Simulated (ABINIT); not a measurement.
## AgBr (Bromargyrite): Bethe-Salpeter spectra with ABINIT

How far does the k mesh set the exciton binding of AgBr (Bromargyrite)?

Method: PBE and many-body steps on it, plane waves, in ABINIT 10.8.3.

Report form: the programs' logs are mostly left out.

## (1) The starting structure

It takes space group Fm-3m (No. 225, cubic). The conventional cell has a = 5.774 Å, b = 5.774 Å, c = 5.774 Å, α = 90.00°, β = 90.00°, γ = 90.00°. Nearest to Ag lie 6 Br at 2.89 Å. Nearest to Br lie 6 Ag at 2.89 Å. Farther neighbours and most contacts between anions are not listed.

The cell and positions come from the Crystallography Open Database and are kept as given unless a step says otherwise.

## (2) Empty states on the mesh, 4×4×4 mesh, 130 bands

This step: ABINIT 10.8.3; DFT, PBE, plane waves, norm-conserving pseudopotentials.

The sums over transitions need many empty states on a uniform mesh; this step solves for them.

File run.abi:

```
acell 3*1.0 Angstrom
rprim 
  0.000000000000 2.887250000000 2.887250000000
  2.887250000000 0.000000000000 2.887250000000
  2.887250000000 2.887250000000 0.000000000000
ntypat 2
znucl 47 35
natom 2
typat 1 2
xred 
  0.000000000000 0.000000000000 0.000000000000
  0.500000000000 0.500000000000 0.500000000000
pp_dirpath "pseudos"
pseudos "Ag.upf, Br.upf"
ecut 37
ngkpt 4 4 4
nshiftk 1
shiftk 0 0 0
kptopt 1
chksymbreak 0
irdden 1
istwfk *1
nband 130
prtvol 0
optdriver 6
gwr_task "HDIAGO"
paral_kgb 0
occopt 1
indata_prefix "in"
outdata_prefix "out"
tmpdata_prefix "tmp"
```

Launch:

```console
OMP_NUM_THREADS=1 mpirun -n 8 abinit run.abi > log
```

Wall time 29 s (8 MPI ranks of Arm Neoverse V2, shared host); peak memory 5.7 GiB.

Numbers from this step:

```yaml
gap: 0.6764 eV
k_of_the_valence_top: 0.5, 0, 0
k_of_the_conduction_bottom: 0, 0, 0
least_direct_gap: 2.544 eV
k_points_computed: 8
lowest_point_of_the_top_converged_band_above_the_valence_top: 89.1778 eV
```

On this mesh the gap is 0.676 eV.

The density comes from a self-consistent run that is not shown.

## (3) Screening, 4×4×4 mesh, 122 bands, screening to 163.3 eV

The RPA dielectric matrix is built and inverted for each q.

This step: RPA screening on PBE, plane waves, norm-conserving pseudopotentials.

run.abi: that of step 2 with these lines changed.

```diff
@@ -20,10 +20,11 @@
 chksymbreak 0
-irdden 1
 istwfk *1
-nband 130
-prtvol 0
-optdriver 6
-gwr_task "HDIAGO"
-paral_kgb 0
 occopt 1
+irdwfk 1
+optdriver 3
+nband 122
+ecuteps 6
+inclvkb 2
+awtr 1
+symchi 1
 indata_prefix "in"
```

Wall time 18 s (8 MPI ranks); peak memory 1.6 GiB; 2.4 min of CPU time.

Numbers from this step:

```yaml
eps_infinity_with_local_fields_on_this_mesh_along_the_program_s_q_direction: 6.721
the_same_without_local_fields: 7.272
plasma_frequency: 27.29 eV
plane_waves_in_the_screening_matrix: 259
```

Local fields lower ε∞ by 8 %. On a Γ-centred mesh this coarse the value itself is usually too large, while a short band sum pulls it down.

## (4) Self-energy, 4×4×4 mesh, 122 bands, screening to 163.3 eV

The self-energy is evaluated for the states that the input lists, and the levels follow from it, in one-shot runs by the linearised quasiparticle equation.

This step: G0W0 on PBE, plane waves, norm-conserving pseudopotentials.

run.abi: that of step 3 with these lines changed.

```diff
@@ -23,8 +23,17 @@
 irdwfk 1
-optdriver 3
+optdriver 4
 nband 122
+gwcalctyp 0
+ecutsigx 37
+symsigma 1
+nkptgw 2
+kptgw 
+  0.5000000000 0.0000000000 0.0000000000
+  0.0000000000 0.0000000000 0.0000000000
+bdgw 
+  12 15
+  11 17
 ecuteps 6
-inclvkb 2
-awtr 1
-symchi 1
+irdscr 1
+ppmodel 1
 indata_prefix "in"
```

It took 7.5 s on 8 MPI ranks; peak memory 1.5 GiB.

This step gave:

- G0W0 gap on the points computed: 1.627 eV
- starting gap on the mesh: 0.6764 eV
- k of the valence top: 0.5, 0, 0
- k of the conduction bottom: 0, 0, 0
- least direct G0W0 gap on the computed points: 3.696 eV

The gap on the mesh goes from 0.68 eV to 1.63 eV, a correction of +0.95 eV.

The gap opens by 0.951 eV; the next steps shift the empty bands rigidly by 1.152 eV, the correction at the start's least direct gap.

## (5) Dielectric constant by perturbation theory

ε∞ sets how strongly the crystal screens. Perturbation theory gives it with local fields and without a sum over empty bands.

This step: DFT, PBE, linear response to an electric field, plane waves, norm-conserving pseudopotentials.

File run.abi:

```
acell 3*1.0 Angstrom
rprim 
  0.000000000000 2.887250000000 2.887250000000
  2.887250000000 0.000000000000 2.887250000000
  2.887250000000 2.887250000000 0.000000000000
ntypat 2
znucl 47 35
natom 2
typat 1 2
xred 
  0.000000000000 0.000000000000 0.000000000000
  0.500000000000 0.500000000000 0.500000000000
pp_dirpath "pseudos"
pseudos "Ag.upf, Br.upf"
ecut 37
ngkpt 8 8 8
nshiftk 1
shiftk 0.5 0.5 0.5
chksymbreak 0
ndtset 3
nband 13
occopt 1
istwfk *1
nstep 60
tolwfr1 1e-18
iscf2 -3
rfelfd2 2
kptopt2 2
getwfk2 1
tolwfr2 1e-18
rfelfd3 3
kptopt3 2
getwfk3 1
getddk3 2
tolvrs3 1e-08
rfdir 1 1 1
nqpt2 1
nqpt3 1
qpt 0 0 0
prtwf3 0
prtden 0
optforces1 0
optstress1 0
kptopt1 1
indata_prefix "in"
outdata_prefix "out"
tmpdata_prefix "tmp"
```

Run time: 4.9 min. Hardware: 8 MPI ranks; peak memory 1.3 GiB; 39 min of CPU time.

The field response gives a mean ε∞ of 6.05, which the model screening below takes as its input.

## (6) Excitons

Optical absorption needs the electron-hole interaction, solved here in a basis of vertical transitions on the mesh.

This step: Bethe-Salpeter equation on PBE with a scissors shift, plane waves, norm-conserving pseudopotentials.

File run.abi:

```
acell 3*1.0 Angstrom
rprim 
  0.000000000000 2.887250000000 2.887250000000
  2.887250000000 0.000000000000 2.887250000000
  2.887250000000 2.887250000000 0.000000000000
ntypat 2
znucl 47 35
natom 2
typat 1 2
xred 
  0.000000000000 0.000000000000 0.000000000000
  0.500000000000 0.500000000000 0.500000000000
pp_dirpath "pseudos"
pseudos "Ag.upf, Br.upf"
ecut 37
ngkpt 4 4 4
nshiftk 1
shiftk 0 0 0
kptopt 1
chksymbreak 0
istwfk *1
occopt 1
irdwfk 1
optdriver 99
bs_calctype 1
mbpt_sciss 1.152 eV
bs_loband 11
nband 15
bs_exchange_term 1
bs_coulomb_term 11
bs_coupling 0
bs_algorithm 1
bs_freq_mesh 0 7 0.05 eV
zcut 0.1 eV
ecuteps 3
ecutwfn 18.5
inclvkb 2
irdscr 1
indata_prefix "in"
outdata_prefix "out"
tmpdata_prefix "tmp"
```

Wall time 3.9 s (8 MPI ranks); peak memory 0.63 GiB; 30 s of CPU time.

This step gave:

| Item | Value |
| --- | --- |
| direct gap of the transition levels | 3.696 eV |
| transitions in the window | 384 |
| first strong exciton (over a fiftieth of the strongest listed) | 3.289 eV |
| lowest state | 3.289 eV |
| binding of the lowest state below the direct gap | 0.4072 eV |
| Coulomb term of one mesh cell | 0.4181 eV |

The binding is 0.97 times the screened Coulomb term of one mesh cell (0.42 eV), so it is not shown settled.

The lowest state lies at 3.289 eV, 0.407 eV under the direct gap.

Lines within 3 meV are set at the lowest of them, and the highest group, which the list may cut short, is left out. Lines of the exciton spectrum (strongest = 100):

| position (eV) | lines merged | oscillator strength, relative |
| --- | --- | --- |
| 3.289 | 3 | 92 |
| 4.259 | 1 | 62 |
| 4.264 | 3 | 100 |
| 4.272 | 1 | 17 |
| 4.349 | 6 | 0.2 |

The ε₂ has structure finer than the step of the table below, so its rows give means over 0.2 eV, whole bins alone (the curve runs from 0 to 6.95 eV). Peaks (eV: height): BSE 3.30: 12.3, 4.25: 23.8, 5.20: 20.3, 6.05: 7.64; no electron-hole interaction 3.70: 8.92, 4.75: 18.5, 5.60: 20.1, 6.45: 11.1; Kohn-Sham, no shift 2.55: 8.90, 3.60: 18.5, 4.45: 20.3, 5.30: 11.1.

Mean over the three Cartesian directions of q; broadening 0.1 eV; transition window only. Limits: finite bands, cutoff and mesh; d shell near the gap, gap tends to lie low; no spin-orbit coupling; coarse k mesh; exciton not shown settled in the k mesh. ε₂ against photon energy; means over each step:

| photon energy (eV) | BSE | no electron-hole interaction | Kohn-Sham, no shift |
| --- | --- | --- | --- |
| 0.2 | 0.00745 | 0.00486 | 0.0116 |
| 0.4 | 0.0151 | 0.00984 | 0.0237 |
| 0.6 | 0.0233 | 0.0151 | 0.0369 |
| 0.8 | 0.0322 | 0.0207 | 0.0522 |
| 1.0 | 0.0423 | 0.0267 | 0.0706 |
| 1.2 | 0.0540 | 0.0335 | 0.0942 |
| 1.4 | 0.0681 | 0.0413 | 0.126 |
| 1.6 | 0.0856 | 0.0504 | 0.174 |
| 1.8 | 0.108 | 0.0614 | 0.255 |
| 2.0 | 0.139 | 0.0750 | 0.418 |
| 2.2 | 0.184 | 0.0925 | 0.893 |
| 2.4 | 0.255 | 0.116 | 3.58 |
| 2.6 | 0.383 | 0.150 | 6.35 |
| 2.8 | 0.671 | 0.202 | 1.74 |
| 3.0 | 1.66 | 0.294 | 1.13 |
| 3.2 | 7.47 | 0.496 | 1.62 |
| 3.4 | 6.60 | 1.17 | 4.72 |
| 3.6 | 1.93 | 5.14 | 15.1 |
| 3.8 | 1.76 | 4.99 | 9.93 |
| 4.0 | 3.87 | 1.43 | 3.72 |
| 4.2 | 16.6 | 1.17 | 4.03 |
| 4.4 | 11.7 | 1.95 | 14.3 |
| 4.6 | 5.14 | 6.94 | 14.6 |
| 4.8 | 2.82 | 15.1 | 6.48 |
| 5.0 | 5.65 | 8.19 | 6.03 |
| 5.2 | 16.7 | 3.29 | 7.63 |
| 5.4 | 10.7 | 5.15 | 6.98 |
| 5.6 | 4.55 | 16.8 | 2.26 |
| 5.8 | 4.83 | 12.6 | 1.60 |
| 6.0 | 6.37 | 5.39 | 1.58 |
| 6.2 | 3.29 | 6.40 | 0.641 |
| 6.4 | 1.56 | 8.63 | 0.415 |
| 6.6 | 1.54 | 5.17 | 0.506 |
| 6.8 | 1.21 | 1.91 | 0.896 |

## (7) Model screening

run.abi: that of step 6 with these lines changed.

```diff
@@ -27,5 +27,5 @@
 bs_loband 11
-nband 15
+nband 14
 bs_exchange_term 1
-bs_coulomb_term 11
+bs_coulomb_term 21
 bs_coupling 0
@@ -37,3 +37,4 @@
 inclvkb 2
-irdscr 1
+mdf_epsinf 6.05
+irdden 1
 indata_prefix "in"
```

Elapsed: 2.6 s, on 8 MPI ranks; peak memory 0.09 GiB.

This step gave:

- direct gap of the transition levels: 3.696 eV
- transitions in the window: 192
- first strong exciton (over a fiftieth of the strongest listed): 3.246 eV
- lowest state: 3.246 eV
- binding of the lowest state below the direct gap: 0.4496 eV
- Coulomb term of one mesh cell: 0.4644 eV

The binding is 0.97 times the screened Coulomb term of one mesh cell (0.46 eV), so it is not shown settled.

The lowest state lies at 3.246 eV, 0.450 eV under the direct gap.

The ε₂ has structure finer than the step of the table below, so its rows give means over 0.2 eV, whole bins alone (the curve runs from 0 to 6.95 eV). Peaks (eV: height): BSE 3.25: 11.4, 4.25: 21.8, 5.15: 18.6; no electron-hole interaction 3.70: 8.91, 4.75: 18.4, 5.60: 20.0; Kohn-Sham, no shift 2.55: 8.89, 3.60: 18.4, 4.45: 20.1.

Mean over the three Cartesian directions of q; broadening 0.1 eV; transition window only. Limits: finite bands, cutoff and mesh; d shell near the gap, gap tends to lie low; no spin-orbit coupling; coarse k mesh; exciton not shown settled in the k mesh. Table of ε₂ by photon energy; means over each step:

```csv
photon energy (eV),BSE,no electron-hole interaction,"Kohn-Sham, no shift"
0.2,0.00680,0.00450,0.0109
0.4,0.0138,0.0091,0.0223
0.6,0.0213,0.0139,0.0349
0.8,0.0295,0.0191,0.0494
1.0,0.0388,0.0247,0.0671
1.2,0.0497,0.0311,0.0898
1.4,0.0629,0.0384,0.121
1.6,0.0795,0.0470,0.168
1.8,0.101,0.0574,0.247
2.0,0.131,0.0704,0.410
2.2,0.176,0.0873,0.883
2.4,0.248,0.110,3.57
2.6,0.384,0.143,6.33
2.8,0.711,0.194,1.72
3.0,2.00,0.285,1.11
3.2,8.33,0.486,1.59
3.4,4.39,1.15,4.69
3.6,1.54,5.13,15.0
3.8,1.64,4.97,9.89
4.0,4.00,1.41,3.66
4.2,16.1,1.14,3.94
4.4,9.91,1.92,14.2
4.6,4.37,6.91,14.4
4.8,2.72,15.1,6.09
5.0,6.92,8.14,5.00
5.2,15.8,3.22,2.58
5.4,9.31,5.06,1.06
5.6,3.72,16.6,1.05
5.8,3.14,12.3,1.16
6.0,1.24,4.92,1.34
6.2,0.964,4.98,0.476
6.4,0.904,1.90,0.273
6.6,1.34,1.02,0.347
6.8,0.814,1.01,0.616
```

## (8) Empty states on the mesh, 6×6×6 mesh, 25 bands

This step: DFT, PBE, plane waves, norm-conserving pseudopotentials.

File run.abi:

```
acell 3*1.0 Angstrom
rprim 
  0.000000000000 2.887250000000 2.887250000000
  2.887250000000 0.000000000000 2.887250000000
  2.887250000000 2.887250000000 0.000000000000
ntypat 2
znucl 47 35
natom 2
typat 1 2
xred 
  0.000000000000 0.000000000000 0.000000000000
  0.500000000000 0.500000000000 0.500000000000
pp_dirpath "pseudos"
pseudos "Ag.upf, Br.upf"
ecut 37
ngkpt 6 6 6
nshiftk 1
shiftk 0 0 0
kptopt 1
chksymbreak 0
iscf -2
irdden 1
istwfk *1
nband 25
nbdbuf 4
tolwfr 1e-09
nstep 60
prtvol 0
indata_prefix "in"
outdata_prefix "out"
tmpdata_prefix "tmp"
```

Elapsed: 4.5 s, on 8 MPI ranks; peak memory 0.56 GiB.

Numbers from this step:

```yaml
gap: 0.6762 eV
k_of_the_valence_top: 0.5, 0, 0
k_of_the_conduction_bottom: 0, 0, 0
least_direct_gap: 2.544 eV
k_points_computed: 16
lowest_point_of_the_top_converged_band_above_the_valence_top: 11.73 eV
```

On this mesh the gap is 0.676 eV.

## (9) k mesh (6×6×6)

This step: Bethe-Salpeter equation on PBE with a scissors shift, plane waves, norm-conserving pseudopotentials.

run.abi: that of step 8 with these lines changed.

```diff
@@ -20,10 +20,21 @@
 chksymbreak 0
-iscf -2
+istwfk *1
+occopt 1
+irdwfk 1
+optdriver 99
+bs_calctype 1
+mbpt_sciss 1.152 eV
+bs_loband 11
+nband 14
+bs_exchange_term 1
+bs_coulomb_term 21
+bs_coupling 0
+bs_algorithm 1
+bs_freq_mesh 0 7 0.05 eV
+zcut 0.1 eV
+ecuteps 3
+ecutwfn 18.5
+inclvkb 2
+mdf_epsinf 6.05
 irdden 1
-istwfk *1
-nband 25
-nbdbuf 4
-tolwfr 1e-09
-nstep 60
-prtvol 0
 indata_prefix "in"
```

Elapsed: 7.9 s, on 8 MPI ranks; peak memory 0.75 GiB.

This step gave:

```yaml
direct_gap_of_the_transition_levels: 3.696 eV
transitions_in_the_window: 648
first_strong_exciton_over_a_fiftieth_of_the_strongest_listed: 3.382 eV
lowest_state: 3.382 eV
binding_of_the_lowest_state_below_the_direct_gap: 0.3136 eV
coulomb_term_of_one_mesh_cell: 0.3096 eV
```

The binding is 1.0 times the screened Coulomb term of one mesh cell (0.31 eV), so it is not shown settled.

The lowest state lies at 3.382 eV, 0.314 eV under the direct gap.

The window of bands is narrower than in the first exciton run, so this row is not like for like with it.

## (10) Empty states on the mesh, 8×8×8 mesh, 25 bands

This step: DFT, PBE, plane waves, norm-conserving pseudopotentials.

File run.abi:

```
acell 3*1.0 Angstrom
rprim 
  0.000000000000 2.887250000000 2.887250000000
  2.887250000000 0.000000000000 2.887250000000
  2.887250000000 2.887250000000 0.000000000000
ntypat 2
znucl 47 35
natom 2
typat 1 2
xred 
  0.000000000000 0.000000000000 0.000000000000
  0.500000000000 0.500000000000 0.500000000000
pp_dirpath "pseudos"
pseudos "Ag.upf, Br.upf"
ecut 37
ngkpt 8 8 8
nshiftk 1
shiftk 0 0 0
kptopt 1
chksymbreak 0
iscf -2
irdden 1
istwfk *1
nband 25
nbdbuf 4
tolwfr 1e-09
nstep 60
prtvol 0
indata_prefix "in"
outdata_prefix "out"
tmpdata_prefix "tmp"
```

Elapsed: 6.9 s, on 8 MPI ranks; peak memory 0.58 GiB.

Numbers from this step:

| Quantity | Value |
| --- | --- |
| gap | 0.6762 eV |
| k of the valence top | 0.5, 0, 0 |
| k of the conduction bottom | 0, 0, 0 |
| least direct gap | 2.544 eV |
| k points computed | 29 |
| lowest point of the top converged band, above the valence top | 11.73 eV |

On this mesh the gap is 0.676 eV.

## (11) k mesh (8×8×8)

This step: Bethe-Salpeter equation on PBE with a scissors shift, plane waves, norm-conserving pseudopotentials.

run.abi: that of step 10 with these lines changed.

```diff
@@ -20,10 +20,21 @@
 chksymbreak 0
-iscf -2
+istwfk *1
+occopt 1
+irdwfk 1
+optdriver 99
+bs_calctype 1
+mbpt_sciss 1.152 eV
+bs_loband 11
+nband 14
+bs_exchange_term 1
+bs_coulomb_term 21
+bs_coupling 0
+bs_algorithm 1
+bs_freq_mesh 0 7 0.05 eV
+zcut 0.1 eV
+ecuteps 3
+ecutwfn 18.5
+inclvkb 2
+mdf_epsinf 6.05
 irdden 1
-istwfk *1
-nband 25
-nbdbuf 4
-tolwfr 1e-09
-nstep 60
-prtvol 0
 indata_prefix "in"
```

It took 40 s on 8 MPI ranks; peak memory 1 GiB.

Numbers from this step:

```
direct gap of the transition levels                            : 3.696 eV
transitions in the window                                      : 1536
first strong exciton (over a fiftieth of the strongest listed) : 3.456 eV
lowest state                                                   : 3.456 eV
binding of the lowest state below the direct gap               : 0.2400 eV
Coulomb term of one mesh cell                                  : 0.2322 eV
```

The binding is 1.0 times the screened Coulomb term of one mesh cell (0.23 eV), so it is not shown settled.

The lowest state lies at 3.456 eV, 0.240 eV under the direct gap.

The ε₂ has structure finer than the step of the table below, so its rows give means over 0.2 eV, whole bins alone (the curve runs from 0 to 6.95 eV). Peaks (eV: height): BSE 3.80: 6.17, 4.15: 4.30, 4.50: 7.39, 5.00: 10.3; no electron-hole interaction 4.10: 3.72, 5.85: 12.6; Kohn-Sham, no shift 2.95: 3.69, 4.65: 12.6.

Mean over the three Cartesian directions of q; broadening 0.1 eV; transition window only. Limits: finite bands, cutoff and mesh; d shell near the gap, gap tends to lie low; no spin-orbit coupling; exciton not shown settled in the k mesh. The ε₂ by photon energy; means over each step:

| photon energy (eV) | BSE | no electron-hole interaction | Kohn-Sham, no shift |
| --- | --- | --- | --- |
| 0.2 | 0.00431 | 0.00314 | 0.00698 |
| 0.4 | 0.00878 | 0.00636 | 0.0142 |
| 0.6 | 0.0134 | 0.00970 | 0.0220 |
| 0.8 | 0.0185 | 0.0132 | 0.0307 |
| 1.0 | 0.0240 | 0.0171 | 0.0407 |
| 1.2 | 0.0302 | 0.0213 | 0.0529 |
| 1.4 | 0.0375 | 0.0260 | 0.0682 |
| 1.6 | 0.0460 | 0.0314 | 0.0887 |
| 1.8 | 0.0565 | 0.0377 | 0.118 |
| 2.0 | 0.0697 | 0.0452 | 0.168 |
| 2.2 | 0.0869 | 0.0545 | 0.273 |
| 2.4 | 0.111 | 0.0662 | 0.698 |
| 2.6 | 0.146 | 0.0816 | 1.28 |
| 2.8 | 0.203 | 0.103 | 1.97 |
| 3.0 | 0.315 | 0.135 | 2.93 |
| 3.2 | 0.645 | 0.192 | 2.76 |
| 3.4 | 2.10 | 0.328 | 2.23 |
| 3.6 | 2.43 | 0.933 | 4.19 |
| 3.8 | 5.00 | 1.25 | 5.87 |
| 4.0 | 3.38 | 2.56 | 8.15 |
| 4.2 | 3.63 | 2.63 | 8.64 |
| 4.4 | 5.16 | 2.73 | 10.5 |
| 4.6 | 6.75 | 2.50 | 11.5 |
| 4.8 | 8.05 | 4.49 | 8.61 |
| 5.0 | 9.76 | 6.78 | 5.04 |
| 5.2 | 8.83 | 8.27 | 3.08 |
| 5.4 | 8.74 | 8.80 | 2.14 |
| 5.6 | 7.73 | 10.7 | 2.66 |
| 5.8 | 3.57 | 11.8 | 2.05 |
| 6.0 | 2.70 | 7.07 | 1.03 |
| 6.2 | 1.88 | 4.69 | 0.826 |
| 6.4 | 1.63 | 2.76 | 0.916 |
| 6.6 | 2.31 | 2.06 | 0.570 |
| 6.8 | 1.14 | 2.85 | 0.276 |

The window of bands is narrower than in the first exciton run, so this row is not like for like with it.

## (12) Empty states on the mesh, 10×10×10 mesh, 25 bands

This step: DFT, PBE, plane waves, norm-conserving pseudopotentials.

File run.abi:

```
acell 3*1.0 Angstrom
rprim 
  0.000000000000 2.887250000000 2.887250000000
  2.887250000000 0.000000000000 2.887250000000
  2.887250000000 2.887250000000 0.000000000000
ntypat 2
znucl 47 35
natom 2
typat 1 2
xred 
  0.000000000000 0.000000000000 0.000000000000
  0.500000000000 0.500000000000 0.500000000000
pp_dirpath "pseudos"
pseudos "Ag.upf, Br.upf"
ecut 37
ngkpt 10 10 10
nshiftk 1
shiftk 0 0 0
kptopt 1
chksymbreak 0
iscf -2
irdden 1
istwfk *1
nband 25
nbdbuf 4
tolwfr 1e-09
nstep 60
prtvol 0
indata_prefix "in"
outdata_prefix "out"
tmpdata_prefix "tmp"
```

The job ended after 9.3 s (8 MPI ranks; peak memory 0.6 GiB).

Numbers from this step:

```
gap                                                           : 0.6762 eV
k of the valence top                                          : 0.5, 0, 0
k of the conduction bottom                                    : 0, 0, 0
least direct gap                                              : 2.544 eV
k points computed                                             : 47
lowest point of the top converged band, above the valence top : 11.73 eV
```

On this mesh the gap is 0.676 eV.

[end of part 1 of 2]

[Paths, hosts, dates, memory and timing lines, banners, echoed tables and standing remarks are left out of the program output.]

[Logs are printed without paths, hosts, clocks, repeated set-up lines and the standing remarks that a program may print on its own settings, such as how far it seeks lower states.]

[Runs of the session that timed out or met a known fault of the program may be left out.]

[Hosts, paths, dates, database ids (printed as entryN), source tags and the programs' standing remarks are cut or masked in the printed files.]

[G0W0 gaps are taken among the corrected bands and points alone; a level outside them can change the order at an edge.]

[Where the unnamed code stands beside ABINIT at settings called matched, ABINIT's density can come from a denser mesh and the files from another edition; pairs whose starting gaps differed by over 0.03 eV were left out, so agreement reads better than it is.]
